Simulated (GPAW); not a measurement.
The P K edge of atom 4 in BaP2Ru2 (I4/mmm), with 4 Ru at 2.31 Å (4-fold, site symmetry 4mm), was computed in 2 ways: excited-electron core hole (neutral cell) and half core hole. Program and functional: GPAW, LDA, Gaussian full width 0.9 eV up to 4 eV, rising linearly to 3.5 eV at 25 eV; cells of 10 atoms.

Each run is counted from its own lowest empty level or Fermi level and scaled to a mean of 1 over its first 20 eV.

```csv
E (eV),run 1,run 2
-2.0,0.00,0.00
-1.4,0.00,0.00
-0.8,0.01,0.01
-0.2,0.21,0.16
0.4,0.84,0.51
1.0,1.91,1.04
1.6,1.55,1.69
2.2,1.04,1.22
2.8,1.44,1.09
3.4,1.41,1.30
4.0,1.84,1.34
4.6,1.67,1.84
5.2,0.94,1.65
5.8,0.64,0.95
6.4,0.80,0.70
7.0,0.93,0.83
7.6,1.02,0.96
8.2,1.08,1.08
8.8,1.07,1.13
9.4,1.08,1.13
10.0,0.96,1.13
10.6,0.76,0.97
11.2,0.68,0.77
11.8,0.72,0.71
12.4,0.79,0.76
13.0,0.82,0.81
13.6,0.81,0.83
14.2,0.80,0.83
14.8,0.81,0.82
15.4,0.86,0.83
16.0,0.91,0.88
16.6,0.94,0.93
17.2,0.92,0.96
17.8,0.86,0.94
18.4,0.80,0.89
19.0,0.73,0.82
19.6,0.69,0.76
20.2,0.66,0.71
20.8,0.65,0.68
21.4,0.64,0.67
22.0,0.64,0.66
22.6,0.63,0.64
23.2,0.63,0.63
23.8,0.63,0.62
24.4,0.64,0.62
25.0,0.65,0.63
25.6,0.66,0.64
26.2,0.68,0.65
26.8,0.69,0.66
27.4,0.70,0.67
28.0,0.71,0.68
28.6,0.73,0.69
29.2,0.74,0.71
29.8,0.77,0.72
30.4,0.79,0.74
31.0,0.83,0.76
31.6,0.87,0.79
```

**Question.** Which run is which?

Run 1: excited-electron core hole (neutral cell) (area from −2 to 6 eV 8.0, main maxima 1.2 eV (2.02), 2.9 eV (1.46), 4.2 eV (1.91) and 8.2 eV (1.08)). Run 2: half core hole (area from −2 to 6 eV 7.6, main maxima 1.6 eV (1.69), 3.3 eV (1.30), 4.8 eV (1.88) and 9.7 eV (1.14)). 

Wall times of the underlying runs (GPAW, LDA, BaP2Ru2, cutoff 430 eV), all on 4 MPI ranks of AMD EPYC 9R14 (Zen 4), shared host:

| run | atoms | k-mesh | spectrum's k-mesh | empty bands | core hole | wall time |
| --- | --- | --- | --- | --- | --- | --- |
| SCF | 5 | 9×9×9 | – | – | – | 42 s |
| core-level spectrum | 10 | 4×3×4 | 5×4×5 | 142 | XCH | 82 s |
| core-level spectrum | 10 | 4×3×4 | 5×4×5 | 142 | HCH | 80 s |

[Banner, clock and machine lines of the logs are left out without a mark of their own.]

[Logs are printed without paths, hosts, clocks, repeated set-up lines and the standing remarks that a program may print on its own settings, such as how far it seeks lower states.]

[Hosts, paths, dates, database ids (printed as entryN), source tags and the programs' standing remarks are cut or masked in the printed files.]

[Lists of maxima count a maximum above −3 eV only where it reaches 4 % of the highest in the window and stands out from its surroundings by 2 % of it (1.5 % where it reaches 55 %); shoulders and weaker maxima are passed over, and of the rest the first, up to two pre-edge ones and the few strongest are named.]
